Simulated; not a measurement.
**Charge state +1 of V_Al-H4 in AlP (F-43m)**

How does the lattice of AlP (F-43m) respond to V_Al-H4 at charge +1, and which states lie at the filling edge? The model is a cell of 64 host atoms with 1 Al taken out and 4 H put in.

Program: an electronic-structure code. Level of theory: plane-wave PAW DFT, PBE; relaxation and single points of a defect supercell at fixed charge in a uniform background. Results are calculated unless marked as measured.

### 1. Starting point

The cell holds 67 atoms: 31 Al, 32 P and 4 H. Cell: a = 11.014 Å, b = 11.014 Å, c = 11.014 Å, α = 90.0°, β = 90.0°, γ = 90.0°. It derives from AlP (space group F-43m). Nearest the centre at fractional (0.500, 0.500, 0.500): H64 at 0.94 Å, H67 at 0.94 Å, H66 at 0.94 Å, H65 at 0.94 Å, P53 at 2.38 Å, P8 at 2.38 Å, P46 at 2.38 Å, P31 at 2.38 Å. The cell carries charge +1.

The host's dielectric constants go in as inputs: 8.12 for the electrons alone, 10.38 with the ions, from a response run on this crystal (DFPT, PBE) at that run's own cell.

The cell's shortest repeat is 11.0 Å.

### 2. Relaxation, PBE

Each atom starts 0.05 Å or so off its site in a random direction: a symmetric start keeps its symmetry, and would miss off-centre moves and Jahn–Teller distortions. Forces are taken at the zone centre alone. The cell holds 1 electron fewer than the neutral one, with a uniform background that keeps it neutral on the whole.

The input, qp1.relax_smeared/input.yaml:

```yaml
crystal:
  lattice:
    - [11.01445076, 0.0, 0.0]
    - [0.0, 0.0, -11.01445076]
    - [0.0, 11.01445076, 0.0]
  atoms:
    - { symbol: Al, position: [0.0, 0.0, 0.0] }
    - { symbol: Al, position: [0.0, 0.25, 0.25] }
    - { symbol: Al, position: [0.25, 0.0, 0.25] }
    - { symbol: Al, position: [0.25, 0.25, 0.0] }
    - { symbol: P, position: [0.125, 0.125, 0.375] }
    - { symbol: P, position: [0.125, 0.375, 0.125] }
    - { symbol: P, position: [0.375, 0.125, 0.125] }
    - { symbol: P, position: [0.375, 0.375, 0.375] }
    - { symbol: Al, position: [0.0, 0.0, 0.5] }
    - { symbol: Al, position: [0.0, 0.25, 0.75] }
    - { symbol: Al, position: [0.25, 0.0, 0.75] }
    - { symbol: Al, position: [0.25, 0.25, 0.5] }
    - { symbol: P, position: [0.125, 0.125, 0.875] }
    - { symbol: P, position: [0.125, 0.375, 0.625] }
    - { symbol: P, position: [0.375, 0.125, 0.625] }
    - { symbol: P, position: [0.375, 0.375, 0.875] }
    - { symbol: Al, position: [0.0, 0.5, 0.0] }
    - { symbol: Al, position: [0.0, 0.75, 0.25] }
    - { symbol: Al, position: [0.25, 0.5, 0.25] }
    - { symbol: Al, position: [0.25, 0.75, 0.0] }
    - { symbol: P, position: [0.125, 0.625, 0.375] }
    - { symbol: P, position: [0.125, 0.875, 0.125] }
    - { symbol: P, position: [0.375, 0.625, 0.125] }
    - { symbol: P, position: [0.375, 0.875, 0.375] }
    - { symbol: Al, position: [0.0, 0.5, 0.5] }
    - { symbol: Al, position: [0.0, 0.75, 0.75] }
    - { symbol: Al, position: [0.25, 0.5, 0.75] }
    - { symbol: Al, position: [0.25, 0.75, 0.5] }
    - { symbol: P, position: [0.125, 0.625, 0.875] }
    - { symbol: P, position: [0.125, 0.875, 0.625] }
    - { symbol: P, position: [0.375, 0.625, 0.625] }
    - { symbol: P, position: [0.375, 0.875, 0.875] }
    - { symbol: Al, position: [0.5, 0.0, 0.0] }
    - { symbol: Al, position: [0.5, 0.25, 0.25] }
    - { symbol: Al, position: [0.75, 0.0, 0.25] }
    - { symbol: Al, position: [0.75, 0.25, 0.0] }
    - { symbol: P, position: [0.625, 0.125, 0.375] }
    - { symbol: P, position: [0.625, 0.375, 0.125] }
    - { symbol: P, position: [0.875, 0.125, 0.125] }
    - { symbol: P, position: [0.875, 0.375, 0.375] }
    - { symbol: Al, position: [0.5, 0.0, 0.5] }
    - { symbol: Al, position: [0.5, 0.25, 0.75] }
    - { symbol: Al, position: [0.75, 0.0, 0.75] }
    - { symbol: Al, position: [0.75, 0.25, 0.5] }
    - { symbol: P, position: [0.625, 0.125, 0.875] }
    - { symbol: P, position: [0.625, 0.375, 0.625] }
    - { symbol: P, position: [0.875, 0.125, 0.625] }
    - { symbol: P, position: [0.875, 0.375, 0.875] }
    - { symbol: Al, position: [0.5, 0.5, 0.0] }
    - { symbol: Al, position: [0.5, 0.75, 0.25] }
    - { symbol: Al, position: [0.75, 0.5, 0.25] }
    - { symbol: Al, position: [0.75, 0.75, 0.0] }
    - { symbol: P, position: [0.625, 0.625, 0.375] }
    - { symbol: P, position: [0.625, 0.875, 0.125] }
    - { symbol: P, position: [0.875, 0.625, 0.125] }
    - { symbol: P, position: [0.875, 0.875, 0.375] }
    - { symbol: Al, position: [0.5, 0.75, 0.75] }
    - { symbol: Al, position: [0.75, 0.5, 0.75] }
    - { symbol: Al, position: [0.75, 0.75, 0.5] }
    - { symbol: P, position: [0.625, 0.625, 0.875] }
    - { symbol: P, position: [0.625, 0.875, 0.625] }
    - { symbol: P, position: [0.875, 0.625, 0.625] }
    - { symbol: P, position: [0.875, 0.875, 0.875] }
    - { symbol: H, position: [0.450467, 0.450467, 0.450467] }
    - { symbol: H, position: [0.450467, 0.549533, 0.549533] }
    - { symbol: H, position: [0.549533, 0.450467, 0.549533] }
    - { symbol: H, position: [0.549533, 0.549533, 0.450467] }
  host:
    repeats: [2, 2, 2]
    atoms:
      - { symbol: Al, position: [0.0, 0.0, 0.0] }
      - { symbol: Al, position: [0.0, 0.5, 0.5] }
      # ... 6 more atoms of the perfect host
total_charge: 1
basis:
  ecutwfc: 420
  xc_grid: 2
hamiltonian:
  xc: pbe
kpoints:
  mp_grid: { grid: [1, 1, 1] }
scf:
  occupations: { method: fermi_dirac, width: 0.01 }
  max_iter: 100
output:
  forces: true
  charged_corrections:
    epsilon: 8.12
    static_epsilon: 10.38
    defect_position: [0.5, 0.5, 0.5]
relax:
  f_tol: 0.01
  max_steps: 80
  random_displacement: { amplitude: 0.05, seed: 6403 }
checkpoint:
  write: "../qp1.relax_smeared.run"
  compress: false
  write_wavefunctions: true
  write_every: 100000
```

Run with:

```console
$ dft run input.yaml --threads 4 --pin off --max-ram 7536MiB --backend cpu --events-out ev --progress --plain --runs-dir out
```

Numbers of over 12 decimals in the logs are rounded to 6 here.

Log:

```text
[... repeated set-up lines and file paths are left out, and long positions are rounded to six places ...]
Engine: dft, aarch64-unknown-linux-gnu
Pseudopotentials: kind: paw
Pseudopotential: Al, paw, valence charge 3, recommended cutoff 420 eV (normal), Al.paw
Pseudopotential: P, paw, valence charge 5, recommended cutoff 420 eV (normal), P.paw
Pseudopotential: H, paw, valence charge 1, recommended cutoff 420 eV (normal), H.paw
Functional definition: PBE
  parameter kappa = 0.804
  parameter beta = 0.066725
  exchange = pbe_x(kappa = kappa, mu = beta*pi^2/3)
  correlation = pbe_c(beta = beta)
Crystal: 67 atoms, lattice volume = 1336.253 Å³
Basis set: ecut = 420 eV, 26001 PW (Γ), exchange–correlation on 150×150×150 points (8 copies of the dense FFT grid, shifted against one another)
Bands: 195, of which v1, the nominal top of the filled ones, is band 128 counted from 1 (127 counted from 0)
Symmetry: 1 space group operations
k-points: 1
Non-local potential: Al, projectors of the file, l = 0: 2, l = 1: 2, l = 2: 1
Non-local potential: P, projectors of the file, l = 0: 2, l = 1: 2, l = 2: 2
Non-local potential: H, projectors of the file, l = 0: 2, l = 1: 1
PAW form: soft (Blöchl's): semilocal exchange-correlation on the pseudo side does not see the compensation charge
PAW one-centre angular grid: Al, 110 points (default); XC on 64 Gauss nodes
PAW one-centre angular grid: P, 110 points (default); XC on 64 Gauss nodes
PAW one-centre angular grid: H, 110 points (default); XC on 64 Gauss nodes
Initial density: superposition of atomic densities (neutral atoms scaled as one to the charged cell's electrons: chi_scale 0, normalization atom), corrected by the library's trained network
Initial wavefunctions: pseudopotential atomic-orbital guess
Functional: x = pbe(κ = 0.804, μ = 0.219515), c = pbe(β = 0.066725)
SCF iter   1: F=—  HF=-40947.455812 eV  |F-HF|=—  |Δ(HF+E_count)|=         —  Δρ=2.05e-3  dr2=1.99e-1  ethr=1.77e-3  ⟨swp⟩=8.0  Hψ=1057  notcnv=0  defer=48
preconditioner: auto → Resta (q_TF=auto, 2.071 Å⁻¹)  ε∞=4.6  [insulator: Δε(μ)=1.610 eV  Ē_g=8.585 eV  σ=0.010 eV  W_gap=1.00  n_scr=202 (ndim 8)  ℏωp=16.3 eV  f_vac=0.000  D(μ)=0.00/eV (n_scr^D=0)  ε∞_Penn≈4.6]
SCF iter   2: F=—  HF=-40947.409659 eV  |F-HF|=—  |Δ(HF+E_count)|=   4.62e-2  Δρ=1.00e-3  dr2=3.68e-2  ethr=7.78e-5  ⟨swp⟩=3.0  Hψ=303  notcnv=0  defer=63
SCF iter   3: F=—  HF=-40947.401711 eV  |F-HF|=—  |Δ(HF+E_count)|=   7.95e-3  Δρ=3.13e-4  dr2=2.38e-3  ethr=1.44e-5  ⟨swp⟩=3.0  Hψ=233  notcnv=0  defer=63
SCF iter   4: F=—  HF=-40947.401367 eV  |F-HF|=—  |Δ(HF+E_count)|=   3.43e-4  Δρ=7.52e-5  dr2=1.62e-4  ethr=9.28e-7  ⟨swp⟩=2.0  Hψ=261  notcnv=0  defer=63
SCF iter   5: F=—  HF=-40947.401435 eV  |F-HF|=—  |Δ(HF+E_count)|=   6.77e-5  Δρ=2.29e-5  dr2=1.55e-5  ethr=6.35e-8  ⟨swp⟩=2.0  Hψ=260  notcnv=0  defer=63
SCF iter   6: F=-40947.401444 eV  HF=-40947.401444 eV  |F-HF|=4.74e-7  |Δ(HF+E_count)|=   9.00e-6  Δρ=6.22e-6  dr2=9.94e-7  ethr=9.77e-10  ⟨swp⟩=5.0  Hψ=654  notcnv=0
SCF 1 converged in 6 iterations: F = -40947.401444 eV  dr2 = 9.94e-7
  greatest PAW one-centre occupation: 0.779 electrons in one spin orbital (limit 2), on the P atom at site 30 (counted from 0), in its partial waves of l = 0
relax step   1: F+E_penalty+E_count = -40947.40144444 eV  Δ(F+E_penalty+E_count) = +0.000e0 eV  max|allowed force component| = 1.170e0 eV/Å  Δτ_max = 0.0000 Å  (6 SCF iters, dr2 threshold 2.50e-6 eV, accepted)
[... the SCF cycles and remarks between the steps are left out from here to the last step ...]
relax step   2: F+E_penalty+E_count = -40948.94058919 eV  Δ(F+E_penalty+E_count) = -1.539e0 eV  max|allowed force component| = 3.688e-1 eV/Å  Δτ_max = 0.1948 Å  (5 SCF iters, dr2 threshold 8.55e-5 eV, accepted)
relax step   3: F+E_penalty+E_count = -40949.17086876 eV  Δ(F+E_penalty+E_count) = -2.303e-1 eV  max|allowed force component| = 8.309e-2 eV/Å  Δτ_max = 0.1066 Å  (6 SCF iters, dr2 threshold 8.50e-6 eV, accepted)
relax step   4: F+E_penalty+E_count = -40949.17649688 eV  Δ(F+E_penalty+E_count) = -5.628e-3 eV  max|allowed force component| = 1.283e-2 eV/Å  Δτ_max = 0.0286 Å  (5 SCF iters, dr2 threshold 4.31e-7 eV, accepted)
SCF iter   1: F=—  HF=-40949.177594 eV  |F-HF|=—  |Δ(HF+E_count)|=         —  Δρ=1.76e-4  dr2=2.75e-4  ethr=1.21e-6  ⟨swp⟩=5.0  Hψ=455  notcnv=0  defer=63
SCF iter   2: F=—  HF=-40949.177565 eV  |F-HF|=—  |Δ(HF+E_count)|=   2.88e-5  Δρ=9.78e-5  dr2=8.32e-5  ethr=1.07e-7  ⟨swp⟩=2.0  Hψ=283  notcnv=0  defer=63
SCF iter   3: F=—  HF=-40949.176762 eV  |F-HF|=—  |Δ(HF+E_count)|=   8.03e-4  Δρ=6.88e-6  dr2=6.08e-7  ethr=3.25e-8  ⟨swp⟩=2.0  Hψ=258  notcnv=0  defer=63
SCF iter   4: F=-40949.176762 eV  HF=-40949.176762 eV  |F-HF|=2.63e-8  |Δ(HF+E_count)|=   1.97e-7  Δρ=1.95e-6  dr2=5.59e-8  ethr=3.91e-11  ⟨swp⟩=6.0  Hψ=655  notcnv=0
SCF 5 converged in 4 iterations: F = -40949.176762 eV  dr2 = 5.59e-8
relax step   5: F+E_penalty+E_count = -40949.17676205 eV  Δ(F+E_penalty+E_count) = -2.652e-4 eV  max|allowed force component| = 9.282e-4 eV/Å  Δτ_max = 0.0055 Å  (4 SCF iters, accepted)
NSCF: frozen V_eff on 1 k-points
the band table was solved once a step of the walk had ended and its energy, with any forces and stress, was formed, with the checks that follow a solve (1219 applications of the Hamiltonian). They found nothing against the state; [...]
SCF converged after 4 iterations
Free energy (F): -40949.176762 eV
Harris-Foulkes:  -40949.176762 eV  (|F-HF|=2.63e-8)
Internal energy: -40949.176762 eV  (E = F + TS)
E sigma→0 (E₀):  -40949.176762 eV
Fermi energy:    5.563159 eV
--- Per-component energies (eV) ---
  E_band       = 74.530498
  E_kinetic    = 3022.762381
  E_local      = -2822.879914  (includes V_loc(G=0)·N_el)
  E_nonlocal   = 1416.302765
  E_hartree    = 852.026227
  E_xc         = -3234.513429
  E_vxc        = -2884.981016  (∫ρ·V_xc dr)
  E_paw        = -32713.825980  (= ΣΔE_a)
  E_vpaw       = -360.721068  (= ΣTr[D̂ρ^β])
  E_aug_tail   = -0.004826  (compensation charges beyond the density's cutoff)
  E_ewald      = -7469.043986
  E_smearing   = -0.000000  (= −TS)
  E_closure    = 0.000000  (closes the sum)
  E_deformation_potential = 11.706987  (in the stress; not in F)
  Σ components = -40949.176762   (vs F -40949.176762, Δ=0.00e0)
--- Forces (eV/Å), atoms counted from 1 ---
  atom   1  Al    -0.00013472    -0.00023331     0.00029345
  atom   2  Al    -0.00005310     0.00025449    -0.00012216
  [... 5 atoms left out ...]
  atom   8  P     -0.00029288    -0.00032344     0.00009933
  [... 22 atoms left out ...]
  atom  31  P     -0.00054255    -0.00000311     0.00004005
  [... 10 atoms left out ...]
  atom  42  Al     0.00012336    -0.00022263    -0.00006188
  [... 1 atom left out ...]
  atom  44  Al    -0.00041382     0.00001687     0.00033920
  [... 1 atom left out ...]
  atom  46  P      0.00008951     0.00005590    -0.00011998
  [... 6 atoms left out ...]
  atom  53  P     -0.00003989     0.00004144    -0.00012912
  [... 10 atoms left out ...]
  atom  64  H      0.00039821    -0.00007250     0.00022285
  atom  65  H     -0.00067992    -0.00030481     0.00014257
  atom  66  H      0.00028410    -0.00031788    -0.00011678
  atom  67  H     -0.00011048    -0.00036311    -0.00092826
  max |Σ_I F_I| component: 1.02e-5 eV/Å
--- Charged-cell corrections in eV (Makov–Payne, q = +1.000 e, ε = 10.380) ---
  F (periodic)     = -40949.176762  (uncorrected; the corrections below are reported, never added to it)
  E_corr1          = +0.178676  (monopole, q²α_M/2εL)
  F Makov-Payne    = -40948.998086  (F + E_corr1; no measured alignment; for a localised charge, not one spread in a band: unchecked)
  no potential alignment in this run, which stands beside a crystal: run the host's input off dft write-host-input, and read the two finished runs by dft place-levels (neither reads a slab, a wire or a sheet, whose cell leaves a vacuum)
--- Band table (eV) ---
  k-point 0: bands = ["-6.7426", "-6.0405", "-6.0002", "-6.0001", [... 187 left out ...] "10.7069", "10.7069", "10.7070", "10.7316"]
--- Relaxed structure (5 steps of the walk, 5 accepted, 0 SCFs on fresh bases) ---
  F+E_penalty+E_count = -40949.17676205 eV   max|allowed force component| = 9.282e-4 eV/Å
  atoms:
    - { symbol: Al, position: [1.0354536359455633e-5, 0.000307, 5.330357224177114e-5] }
    - { symbol: Al, position: [-0.000331, 0.249773, 0.249533] }
    [... 5 atoms left out ...]
    - { symbol: P, position: [0.361639, 0.361966, 0.361722] }
    [... 22 atoms left out ...]
    - { symbol: P, position: [0.361700, 0.638675, 0.638384] }
    [... 10 atoms left out ...]
    - { symbol: Al, position: [0.497554, 0.245409, 0.754922] }
    [... 1 atom left out ...]
    - { symbol: Al, position: [0.754870, 0.245448, 0.497600] }
    [... 1 atom left out ...]
    - { symbol: P, position: [0.638332, 0.361930, 0.638403] }
    [... 6 atoms left out ...]
    - { symbol: P, position: [0.638354, 0.638605, 0.361702] }
    [... 10 atoms left out ...]
    - { symbol: H, position: [0.435762, 0.436204, 0.435945] }
    - { symbol: H, position: [0.435986, 0.564535, 0.564225] }
    - { symbol: H, position: [0.564088, 0.436104, 0.564237] }
    - { symbol: H, position: [0.564234, 0.564313, 0.435877] }
```

Run time: 21 s. Hardware: 4 threads of Arm Neoverse V2, shared host; peak memory 1.1 GiB; 80 s of CPU time.

Relaxation path:

```csv
step,energy less that of the first step (eV),largest force component (eV/Å)
1,0.0000,1.1697
2,-1.5391,0.3688
3,-1.7694,0.0831
4,-1.7751,0.0128
5,-1.7753,0.0009
```

The atoms that moved most (Å, from the sites as typed, ahead of the random displacement, the mean shift of all atoms taken out):

```csv
atom,dx,dy,dz,length
H66,0.160,0.161,0.161,0.279
H64,-0.162,-0.161,0.160,0.279
H65,-0.160,0.161,-0.162,0.279
H67,0.162,-0.161,-0.159,0.279
P46,0.147,0.147,0.147,0.255
P8,-0.147,-0.147,0.147,0.255
P31,-0.147,0.147,-0.147,0.254
P53,0.147,-0.147,-0.147,0.254
```

The largest force component ends at 0.0009 eV/Å, within the tolerance of 0.01 eV/Å. The energy fell by 1.78 eV, counted from the randomly displaced start.

The atoms nearest to the centre after the run:

```csv
atom,distance (Å)
H64,1.222
H66,1.222
H67,1.225
H65,1.226
P8,2.637
P46,2.638
P53,2.641
P31,2.641
```

Neighbours of the added atoms: H64: P8 1.42, H67 2.00, H65 2.00 Å; H65: P31 1.42, H66 2.00, H67 2.00 Å; H66: P46 1.42, H65 2.00, H67 2.00 Å; H67: P53 1.42, H66 2.00, H64 2.00 Å.

(Part 1 of 2 ends here.)

[Logs are printed without paths, hosts, clocks, repeated set-up lines and the standing remarks that a program may print on its own settings, such as how far it seeks lower states.]

[Hosts, paths, dates, database ids (printed as entryN), source tags and the programs' standing remarks are cut or masked in the printed files.]

[A defect's name tells the site on which it was built; relaxed atoms can leave that site.]

[For some hosts the program warned that the k-mesh of the response run may be too coarse for force constants and the static dielectric constant; such warnings are not shown here.]
